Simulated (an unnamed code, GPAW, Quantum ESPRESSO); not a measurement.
**CsPbCl3: valence-band photoemission**

What would valence photoemission of CsPbCl3 look like, and what sets its shape?

Program: unnamed code, Quantum ESPRESSO 7.5 and GPAW 26.7.0. Level of theory: DFT, PBE, plane-wave PAW, default files, scalar-relativistic, in the first sound run; inputs show where later runs differ. Results are calculated unless marked as measured.

## Step 1: Starting point

It takes space group Pm-3m (No. 221, cubic). The conventional cell has a = 5.605 Å, b = 5.605 Å, c = 5.605 Å, α = 90.00°, β = 90.00°, γ = 90.00°. Pb has 6 Cl at 2.80 Å nearest. Nearest to Cs lie 12 Cl at 3.96 Å. Cl has 2 Pb at 2.80 Å and 4 Cs at 3.96 Å nearest. Farther neighbours and most contacts between anions are not listed.

## Step 2: Self-consistent run, DOS and bands

First the ground state, then the DOS by atom and shell, which the cross sections turn into spectra. The DOS is taken on a denser mesh than the density.

input.yaml reads:

```yaml
crystal:
  lattice:
    - [5.605, 0.0, 0.0]
    - [0.0, 5.605, 0.0]
    - [0.0, 0.0, 5.605]
  atoms:
    - { symbol: Pb, position: [0.5, 0.5, 0.5] }
    - { symbol: Cs, position: [0.0, 0.0, 0.0] }
    - { symbol: Cl, position: [0.5, 0.0, 0.5] }
    - { symbol: Cl, position: [0.0, 0.5, 0.5] }
    - { symbol: Cl, position: [0.5, 0.5, 0.0] }
kpoints:
  mp_grid: { grid: [6, 6, 6] }
  band_path:
    path:
      - [[0.0, 0.0, 0.0], [0.0, 0.5, 0.0], [0.5, 0.5, 0.0], [0.0, 0.0, 0.0], [0.5, 0.5, 0.5], [0.0, 0.5, 0.0]]
      - [[0.5, 0.5, 0.5], [0.5, 0.5, 0.0]]
    npoints: 15
scf:
  occupations: { method: fermi_dirac, width: 0.02 }
  n_extra_bands: 14
hamiltonian:
  xc: pbe
  pseudopotentials: { kind: paw }
output:
  forces: true
  stress: true
  dos:
    projected: true
    de: 0.05
    e_range: [-28, 12]
    nscf_kmesh: { grid: [8, 8, 8] }
  fatbands: true
  write_density: true
  write_potential: true
  elf: true
  volumetric_format: npy
```

Launch:

```bash
> dft run input.yaml --threads 4 --pin off --max-ram 12288MiB --backend cpu --events-out ev --progress --plain --runs-dir out
```

Numbers of over 12 decimals in the logs are rounded to 6 here.

Output:

```text
scf.n_extra_bands = 14 over 22 filled bands (N_el = 44.0): the run solves 36 bands
Engine: dft, x86_64-unknown-linux-gnu
Pseudopotentials: kind: paw
Pseudopotential: Pb, paw, valence charge 14, recommended cutoff 420 eV (normal), Pb.paw
Pseudopotential: Cs, paw, valence charge 9, recommended cutoff 420 eV (normal), Cs.paw
Pseudopotential: Cl, paw, valence charge 7, recommended cutoff 420 eV (normal), Cl.paw
Functional definition: PBE
  parameter kappa = 0.804
  parameter beta = 0.066725
  exchange = pbe_x(kappa = kappa, mu = beta*pi^2/3)
  correlation = pbe_c(beta = beta)
Crystal: 5 atoms, lattice volume = 176.087 Å³
Basis set: ecut = 420 eV, 3407 PW (Γ), exchange–correlation on 80×80×80 points (8 copies of the dense FFT grid, shifted against one another)
Bands: 36, of which v1, the nominal top of the filled ones, is band 22 counted from 1 (21 counted from 0)
Symmetry: 48 space group operations
Space group: Pm-3m (ITA 221), of the structure as read, at distance tolerance 5.6e-5 Å
k-points: 20 of 216
Non-local potential: Pb, projectors of the file, l = 0: 2, l = 1: 2, l = 2: 2, l = 3: 2
Non-local potential: Cs, projectors of the file, l = 0: 3, l = 1: 2, l = 2: 2, l = 3: 2
Non-local potential: Cl, projectors of the file, l = 0: 2, l = 1: 2, l = 2: 2
PAW form: soft (Blöchl's): semilocal exchange-correlation on the pseudo side does not see the compensation charge
PAW one-centre angular grid: Pb, 590 points (default); XC on 64 Gauss nodes
PAW one-centre angular grid: Cs, 194 points (default); XC on 64 Gauss nodes
PAW one-centre angular grid: Cl, 110 points (default); XC on 64 Gauss nodes
Initial density: superposition of atomic densities (neutral atoms: chi_scale 0, normalization atom), corrected by the library's trained network
Initial wavefunctions: pseudopotential atomic-orbital guess
Functional: x = pbe(κ = 0.804, μ = 0.219515), c = pbe(β = 0.066725)
SCF iter   1: F=—  HF=-20823.276796 eV  |F-HF|=—  |Δ(HF+E_count)|=         —  Δρ=4.82e-4  dr2=3.57e-4  ethr=1.77e-3  ⟨swp⟩=7.4  Hψ=3918  notcnv=0  defer=37
preconditioner: auto → Resta (q_TF=auto, 2.165 Å⁻¹)  ε∞=2.4  [insulator: Δε(μ)=1.936 eV  Ē_g=15.081 eV  σ=0.020 eV  W_gap=1.00  n_scr=26 (ndim 8)  ℏωp=18.1 eV  f_vac=0.062  D(μ)=0.00/eV (n_scr^D=0)  ε∞_Penn≈2.4]
SCF iter   2: F=—  HF=-20823.276020 eV  |F-HF|=—  |Δ(HF+E_count)|=   7.76e-4  Δρ=2.09e-4  dr2=5.27e-5  ethr=8.11e-7  ⟨swp⟩=3.0  Hψ=1697  notcnv=0  defer=102
SCF iter   3: F=—  HF=-20823.276039 eV  |F-HF|=—  |Δ(HF+E_count)|=   1.87e-5  Δρ=1.04e-4  dr2=1.03e-5  ethr=1.20e-7  ⟨swp⟩=2.0  Hψ=1000  notcnv=0  defer=102
SCF iter   4: F=—  HF=-20823.276069 eV  |F-HF|=—  |Δ(HF+E_count)|=   3.00e-5  Δρ=2.26e-5  dr2=5.15e-7  ethr=2.33e-8  ⟨swp⟩=2.0  Hψ=1027  notcnv=0  defer=102
iter 5 did not close the SCF: its close was put off for the readings that it lacked (scf_convergence_deferred on its scf_iter line)
SCF iter   5: F=-20823.276071 eV  HF=-20823.276071 eV  |F-HF|=1.20e-8  |Δ(HF+E_count)|=   2.28e-6  Δρ=5.68e-6  dr2=5.90e-8  ethr=1.17e-9  ⟨swp⟩=2.0  Hψ=938  notcnv=0  defer=102
SCF iter   6: F=-20823.276071 eV  HF=-20823.276071 eV  |F-HF|=2.50e-9  |Δ(HF+E_count)|=   3.36e-8  Δρ=7.26e-7  dr2=1.66e-9  ethr=1.34e-10  ⟨swp⟩=13.7  Hψ=5359  notcnv=0
SCF 1 converged in 6 iterations: F = -20823.276071 eV  dr2 = 1.66e-9
  greatest PAW one-centre occupation: 0.983 electrons in one spin orbital (limit 2), on the Pb atom at site 0 (counted from 0), in its partial waves of l = 2
NSCF: frozen V_eff on 92 k-points
NSCF: frozen V_eff on 35 k-points
SCF converged after 6 iterations
Free energy (F): -20823.276071 eV
Harris-Foulkes:  -20823.276071 eV  (|F-HF|=2.50e-9)
Internal energy: -20823.276071 eV  (E = F + TS)
E sigma→0 (E₀):  -20823.276071 eV
Fermi energy:    5.074807 eV
--- Per-component energies (eV) ---
  E_band       = -234.068921
  E_kinetic    = 913.551443
  E_local      = -2668.211051  (includes V_loc(G=0)·N_el)
  E_nonlocal   = 465.770557
  E_hartree    = 1011.067113
  E_xc         = -718.519798
  E_vxc        = -627.181082  (∫ρ·V_xc dr)
  E_paw        = -17446.735348  (= ΣΔE_a)
  E_vpaw       = -340.131526  (= ΣTr[D̂ρ^β])
  E_aug_tail   = 0.000317  (compensation charges beyond the density's cutoff)
  E_ewald      = -2380.199303
  E_smearing   = -0.000000  (= −TS)
  E_closure    = -0.000000  (closes the sum)
  Σ components = -20823.276071   (vs F -20823.276071, Δ=0.00e0)
--- Forces (eV/Å), atoms counted from 1 ---
  atom   1  Pb     0.00000000     0.00000000     0.00000000
  atom   2  Cs    -0.00000000     0.00000000     0.00000000
  atom   3  Cl     0.00000000    -0.00000000     0.00000000
  atom   4  Cl     0.00000000    -0.00000000    -0.00000000
  atom   5  Cl    -0.00000000    -0.00000000     0.00000000
  max |Σ_I F_I| component: 2.88e-29 eV/Å
--- Stress (GPa, compression-positive) ---
        1.772224       0.000000       0.000000
        0.000000       1.772224       0.000000
        0.000000       0.000000       1.772224
  P = ⅓ Tr σ = 1.7722 GPa (17.722 kbar)
--- Band table (eV; the first three rows and the last of 20) ---
  k-point 0: bands = [... 18 lower, 1.4660, 1.5732, 1.5732, 1.5732, 7.4558, 8.3909, 8.3909, 9.3007, ... 10 higher]
  k-point 1: bands = [... 18 lower, 1.4415, 1.5459, 1.5459, 1.5843, 7.7137, 8.5769, 8.5841, 9.3842, ... 10 higher]
  k-point 2: bands = [... 18 lower, 1.3926, 1.4909, 1.4909, 1.9277, 7.8638, 8.5303, 9.0303, 9.1456, ... 10 higher]
  k-point 19: bands = [... 18 lower, 1.8931, 1.8931, 1.8931, 4.1205, 6.0511, 6.0511, 6.0511, 9.2130, ... 10 higher]
```

The job ended after 10 s (4 threads of Intel Xeon Platinum 8375C at 2.90GHz (Ice Lake), shared host; peak memory 0.73 GiB).

This step gave:

| Property | Result |
| --- | --- |
| free energy | -20823.2761 eV |
| Fermi energy | 5.075 eV |
| symmetry operations | 48 |
| pressure | 1.772 GPa |
| gap on the k-mesh | 1.931 eV |
| zero of energy | valence-band maximum |
| share of occupied states in no projected shell | 0.0029 of the occupied states in the window |
| gap on the path | 1.931 eV |
| least direct gap on the path | 1.931 eV |
| valence top on path | 0 eV |

Electronic bands along the path, in eV, zero at the valence-band maximum; v1 is the highest filled band, c1 the lowest empty one:

| point | v4 | v3 | v2 | v1 | c1 | c2 | c3 | c4 |
| --- | --- | --- | --- | --- | --- | --- | --- | --- |
| Γ | -2.65 | -2.55 | -2.55 | -2.55 | 3.33 | 4.27 | 4.27 | 5.18 |
| 0.47 of the way | -2.70 | -2.60 | -2.60 | -2.48 | 3.79 | 4.61 | 4.63 | 4.92 |
| X | -2.75 | -2.66 | -2.66 | -1.70 | 3.02 | 4.67 | 5.18 | 5.32 |
| 0.47 of the way | -2.73 | -2.67 | -2.44 | -1.49 | 2.79 | 4.21 | 5.09 | 5.12 |
| M | -2.84 | -2.77 | -2.24 | -0.82 | 2.52 | 2.52 | 4.92 | 5.37 |
| 0.47 of the way | -2.69 | -2.64 | -2.43 | -2.17 | 4.02 | 4.07 | 4.65 | 5.08 |
| Γ | -2.65 | -2.55 | -2.55 | -2.55 | 3.33 | 4.27 | 4.27 | 5.18 |
| 0.53 of the way | -2.45 | -2.45 | -2.43 | -1.96 | 3.71 | 3.71 | 3.85 | 4.92 |
| R | -2.23 | -2.23 | -2.23 | 0.00 | 1.93 | 1.93 | 1.93 | 5.09 |
| 0.53 of the way | -2.53 | -2.50 | -2.40 | -1.32 | 2.54 | 3.84 | 3.99 | 5.17 |
| X | -2.75 | -2.66 | -2.66 | -1.70 | 3.02 | 4.67 | 5.18 | 5.32 |
| jump to R | -2.23 | -2.23 | -2.23 | 0.00 | 1.93 | 1.93 | 1.93 | 5.09 |
| 0.47 of the way | -2.43 | -2.43 | -2.23 | -0.58 | 2.19 | 2.19 | 3.35 | 5.41 |
| M | -2.84 | -2.77 | -2.24 | -0.82 | 2.52 | 2.52 | 4.92 | 5.37 |

Of the projections kept (Pb s, Pb p, Cs s, Cs p, Cl s, Cl p, not projected), the largest for each band there; the rest of the weight can lie on other orbitals:

| point | v4 | v3 | v2 | v1 | c1 | c2 | c3 | c4 |
| --- | --- | --- | --- | --- | --- | --- | --- | --- |
| Γ | Cl p 1.00 | Cl p 0.99 | Cl p 0.99 | Cl p 0.99 | Cs s 0.82 | not projected 1.00 | not projected 1.00 | not projected 1.00 |
| X | Cl p 0.99 | Cl p 0.99 | Cl p 0.99 | Cl p 0.79 | Pb p 0.78 | Cs s 0.74 | not projected 0.99 | Pb p 0.62 |
| M | Cl p 0.99 | Cl p 0.98 | Cl p 1.00 | Cl p 0.71 | Pb p 0.78 | Pb p 0.78 | Pb p 0.68 | not projected 1.00 |
| Γ | Cl p 1.00 | Cl p 0.99 | Cl p 0.99 | Cl p 0.99 | Cs s 0.82 | not projected 1.00 | not projected 1.00 | not projected 1.00 |
| R | Cl p 1.00 | Cl p 1.00 | Cl p 1.00 | Cl p 0.66 | Pb p 0.86 | Pb p 0.86 | Pb p 0.86 | Cs s 0.79 |
| X | Cl p 0.99 | Cl p 0.99 | Cl p 0.99 | Cl p 0.79 | Pb p 0.78 | Cs s 0.74 | not projected 0.99 | Pb p 0.62 |

The DOS has structure finer than the step of the table below, so its rows give means over 1 eV, whole bins alone (the curve runs from -22.8 to 7.98 eV). Peaks (eV: height): total -21.3: 20, -16.6: 62.7, -8.2: 32.8, -2.6: 22.5; Cl 3p -3.3: 8.67, -2.6: 22.0; Cs 5p -8.2: 30.4; Pb 6s -14.9: 0.354, -8.2: 1.21, -1.6: 0.330; Pb 6p 3.0: 1.80, 4.6: 1.34, 5.0: 1.74, 5.2: 1.94.

* holds the states left over by the projection beside any projected weight of its own. The DOS by E, zero at the valence-band maximum; means over each step; 7 of 10 lines; values in states/eV/cell:

```
E (eV)   total    Cl 3p    Cs 5p    Pb 6s    Pb 6p   Cs 6p*    Cl 3s
   -22       0        0        0        0        0        0        0
   -21    2.00  0.00232        0   2.6e-5  0.00592        0   1.1e-4
   -20       0        0        0        0        0        0        0
   -19       0        0        0        0        0        0        0
   -18       0        0        0        0        0        0        0
   -17    10.0   0.0307   7.8e-5  0.00148  0.00666        0    0.225
   -16       0        0        0        0        0        0        0
   -15    4.51   0.0101  0.00283   0.0971    0.252        0     3.96
   -14    1.49  0.00120   1.4e-4  0.00293   0.0337        0     1.33
   -13       0        0        0        0        0        0        0
   -12       0        0        0        0        0        0        0
   -11       0        0        0        0        0        0        0
   -10       0        0        0        0        0        0        0
    -9   0.311   0.0957  0.00305    0.203  0.00219   6.0e-4  0.00615
    -8    7.46    0.418     5.92    0.994   0.0322  0.00486   0.0821
    -7   0.232   0.0364   8.8e-4    0.171  0.00420   8.0e-4   0.0175
    -6       0        0        0        0        0        0        0
    -5   0.642    0.475        0   5.2e-4    0.159  0.00637   9.6e-4
    -4    2.98     2.30        0   0.0424    0.557   0.0300   0.0280
    -3    10.2     9.72        0   0.0326    0.168    0.120   0.0289
    -2    3.42     3.12        0    0.195   0.0622   0.0217  0.01000
    -1   0.749    0.487        0    0.192   0.0499  0.00810  0.00927
     0  0.0283   0.0173        0  0.00863  0.00176   2.2e-4   2.9e-4
     1       0        0        0        0        0        0        0
     2   0.338   0.0158        0   3.9e-4    0.275   0.0188   0.0284
     3    1.95    0.210        0   0.0136     1.45    0.112    0.135
     4    2.11    0.287        0   0.0251     1.05    0.291   0.0908
     5    5.69    0.448        0  0.00525     1.24     3.02   0.0281
     6    6.90    0.155        0  0.00437    0.324     6.17  0.00556
     7    2.73   0.0267        0  0.00152   0.0503     2.59  0.00220
```

Sums over each group's atoms; a table of it gives point samples, which can step over narrow peaks. The DOS of the group by E, zero at the valence-band maximum; 7 of 8 lines; values in states/eV:

```csv
E (eV),Cl3: Cl 3p,Cs2: Cs 5p,Pb1: Pb 6s,Pb1: Pb 6p,Cl3: Cl 3s,Cs2: Cs 6s,Pb1: Pb 5d
-16,0,0,0,0,0,0,0
-15,0.0226,0.00627,0.270,0.168,4.45,0.197,0.0672
-14,0,0,0,0,0,0,0
-13,0,0,0,0,0,0,0
-12,0,0,0,0,0,0,0
-11,0,0,0,0,0,0,0
-10,0,0,0,0,0,0,0
-9,0.0513,0,0.102,4.8e-4,0.00107,0,0
-8,0.426,4.49,1.07,0.0319,0.0875,0.00628,0.00240
-7,0.0217,5.3e-4,0.144,0.00323,0.0157,0.00135,4.4e-5
-6,0,0,0,0,0,0,0
-5,0,0,0,0,0,0,0
-4,1.70,0,0.0368,0.416,0.0245,0.00371,0.00779
-3,8.63,0,0.0167,0.139,0.0179,0.00923,0.0206
-2,0.862,0,0.179,0.0531,0.00818,0.00525,0.00281
-1,0.533,0,0.220,0.0527,0.00993,3.1e-4,0.00154
0,0.00221,0,0.00112,1.2e-4,1.9e-5,0,0
1,0,0,0,0,0,0,0
2,0.00279,0,1.3e-5,0.146,0.0158,2.6e-5,0
3,0.251,0,0.0153,1.71,0.157,0.00937,9.4e-4
4,0.320,0,0.0306,1.11,0.0992,0.350,9.8e-4
5,0.510,0,0.00481,1.41,0.0253,1.14,3.6e-4
6,0.113,0,0.00223,0.221,0.00510,0.199,1.3e-4
7,0.0174,0,0.00131,0.0355,0.00222,0.0459,0
```

Simulated valence spectra by photon energy, shown to 13 eV, since a deeper line would dwarf them at some energies; the 100 % can be that line's tail at the edge; this run's widths, added to any smearing of the DOS itself: Gaussian 0.35 eV, Lorentzian 0.1 eV plus 0.05 an eV of depth. Table of intensity by binding energy, zero at the valence-band maximum; values in % of the maximum within 13 eV:

```csv
binding energy (eV),21.2 eV,60 eV,150 eV,1486.7 eV,5414.7 eV
-1.0,0.480,1.08,0.467,0.655,0.441
-0.5,0.636,1.27,0.618,0.783,0.508
0.0,0.977,1.65,0.952,1.06,0.673
0.5,2.41,3.13,2.36,2.30,1.56
1.0,6.47,7.35,6.39,5.73,3.91
1.5,11.2,12.3,11.1,9.11,5.56
2.0,21.7,22.6,21.6,14.6,5.86
2.5,90.5,90.3,90.5,54.0,13.8
3.0,71.9,73.3,71.8,43.9,12.0
3.5,37.0,38.8,36.5,24.4,8.99
4.0,21.2,22.7,20.1,14.9,7.05
4.5,20.1,21.0,18.5,14.1,7.21
5.0,5.24,6.30,4.58,4.50,2.76
5.5,2.52,3.61,1.87,2.98,2.28
6.0,2.37,3.34,1.40,3.28,2.84
6.5,3.15,3.76,1.47,4.64,4.38
7.0,5.89,5.35,2.38,8.80,8.96
7.5,16.7,10.7,5.57,23.0,23.8
8.0,69.0,31.6,16.6,84.4,84.7
8.5,46.3,22.8,11.7,57.2,57.4
9.0,10.8,8.51,3.48,14.9,14.9
9.5,4.16,5.98,1.58,6.97,6.63
10.0,2.21,5.77,1.11,4.93,4.47
10.5,1.39,6.24,0.979,4.37,3.80
11.0,0.960,7.15,0.995,4.44,3.74
11.5,-,8.50,1.12,4.94,4.06
12.0,-,10.5,1.37,5.93,4.78
12.5,-,13.4,1.85,7.63,6.06
```

Maxima picked by a test of local sharpness, so broad peaks and shoulders can be missing; peaks within 0.45 eV of a curve's cut are left out. Valence peaks, by row:

```csv
photon energy (eV),binding energy (eV),height (% of the maximum within 13 eV),main shell,its share (%)
21.2,8.196,82.7,Cs 5p,94.9
21.2,4.346,22.25,Cl 3p,89.15
21.2,2.646,100,Cl 3p,99.41
60,16.65,778.5,Pb 5d,99.55
60,8.196,36.91,Cs 5p,78.89
60,4.296,23.27,Cl 3p,83.19
60,2.646,100,Cl 3p,96.98
150,21.35,4.532,Cs 5s,88.47
150,16.65,33.83,Pb 5d,91.67
150,14.7,27.98,Cl 3s,89.54
150,8.146,19.22,Cs 5p,74.39
150,4.296,20.63,Cl 3p,96.35
150,2.646,100,Cl 3p,99.6
1487,21.35,21.02,Cs 5s,82.66
1487,16.65,303.1,Pb 5d,98.04
1487,14.7,79.25,Cl 3s,67.11
1487,8.146,100,Cs 5p,90.36
1487,4.346,15.57,Cl 3p,73.5
1487,2.646,59.62,Cl 3p,96.19
5415,21.35,26.22,Cs 5s,88.73
5415,16.65,247.2,Pb 5d,98.24
5415,14.75,58.94,Cl 3s,61.45
5415,8.146,100,Cs 5p,88.95
5415,4.346,7.822,Pb 6p,45.4
5415,2.646,15.04,Cl 3p,83.61
```

The intensity has structure finer than the step of the table below, so its rows give means over 1 eV, whole bins alone (the curve runs from -22.8 to 1.38 eV). Peaks (eV: height): Cl K-beta -2.7: 99.8; Cl L2,3 -14.6: 99.5.

Shapes are the site's partial DOS without matrix elements, which overweights lines from ligand s bands. Intensity against emission energy less the core level's binding energy, zero at the valence-band maximum; means over each step; values in % of the unpolarised maximum:

```csv
emission energy less the core level's binding energy (eV),Cl K-beta,"Cl L2,3"
-22,0.0952,0.441
-21,0.109,0.600
-20,0.119,0.865
-19,0.140,1.38
-18,0.189,2.70
-17,0.309,7.50
-16,0.309,15.9
-15,0.309,73.1
-14,0.315,46.6
-13,0.352,8.41
-12,0.443,3.15
-11,0.610,1.67
-10,0.999,1.08
-9,2.47,1.14
-8,4.17,2.27
-7,3.09,1.07
-6,4.21,0.403
-5,13.5,0.378
-4,36.4,1.00
-3,83.3,0.954
-2,50.4,0.476
-1,13.6,0.408
0,4.39,0.135
```

Window up to 8.0 eV. Shell moments, by row:

| element | shell | occupied states an atom | centre of occupied part (eV) | rms width of occupied part (eV) | centre up to the window's top (eV) | rms width up to the window's top (eV) |
| --- | --- | --- | --- | --- | --- | --- |
| Pb | 6s | 1.941 | -6.879 | 3.305 | -6.599 | 3.696 |
| Pb | 6p | 1.335 | -6.354 | 4.723 | 1.637 | 5.048 |
| Pb | 5d | 9.997 | -16.56 | 0.8201 | -16.56 | 0.8818 |
| Cs | 5s | 1.989 | -21.35 | 0 | -21.35 | 0 |
| Cs | 6s | 0.2172 | -8.106 | 5.757 | 3.538 | 4.699 |
| Cs | 5p | 5.922 | -8.175 | 0.1585 | -8.175 | 0.1585 |
| Cs | 6p* | 0.1929 | -3.156 | 1.154 | 6.154 | 1.479 |
| Cl | 3s | 1.897 | -14.48 | 1.698 | -13.6 | 4.213 |
| Cl | 3p | 5.569 | -3.127 | 1.358 | -2.625 | 2.332 |

Table of broadened DOS, unweighted empty DOS by E, zero at the valence-band maximum; read off at these points:

```
E (eV)  broadened DOS, unweighted empty DOS (states/eV/cell)
 -0.97                                                     0
 -0.67                                                     0
 -0.37                                                     0
 -0.07                                                     0
  0.03                                                     0
  0.23                                                     0
  0.43                                                     0
  0.73                                                     0
  1.03                                                     0
  1.33                                                3.0e-4
  1.63                                                0.0151
  1.93                                                 0.166
  2.23                                                 0.655
  2.53                                                  1.47
  2.83                                                  2.06
  3.13                                                  1.99
  3.33                                                  1.83
  3.63                                                  1.94
  3.93                                                  2.09
  4.23                                                  2.22
  4.53                                                  3.17
  4.83                                                  4.43
  5.13                                                  6.80
  5.33                                                  7.49
  5.43                                                  7.40
  5.73                                                  6.56
  6.03                                                  6.50
  6.23                                                  7.00
  6.53                                                  5.09
  6.83                                                  2.69
  7.13                                                  2.66
  7.43                                                  3.11
```

Electrostatic potential energy in the ac plane at fractional y = 0.500, with atoms of Pb and Cl within 0.2 Å of it. With pseudopotentials it is smooth inside the atoms' cores, unlike the true potential.

Ten even steps from '0' (-45 eV) to '9' (9 eV), each cell a mean:
```
9999984001699999
9999997435899999
9999999888999999
9999999989999999
9999998778899999
5799985223789986
0279862121389851
0058851342278830
0168851231279840
3589973112589974
8999987556899998
9999999888999999
9999999889999999
9999998657999999
9999995102799999
9999983000599999
```
Columns run along a (5.6 Å; values clipped at the 3rd and 97th percentile), rows up along c (5.6 Å). Atoms in or near the plane, at fractional coordinates: Pb at (0.50, 0.50), Cl at (0.00, 0.50), Cl at (0.50, 0.00).

(Part 1 of 8 ends here.)

[Logs are printed without paths, hosts, clocks, repeated set-up lines and the standing remarks that a program may print on its own settings, such as how far it seeks lower states.]

[Hosts, paths, dates, database ids (printed as entryN), source tags and the programs' standing remarks are cut or masked in the printed files.]

[Maps of the electrostatic potential energy from the unnamed code leave out the sawtooth potential of an applied field or a dipole correction, so their vacuum need not be flat; work functions include it.]

[Peak lists hold at most the 14 tallest peaks of each spectrum; further lines can be left out.]
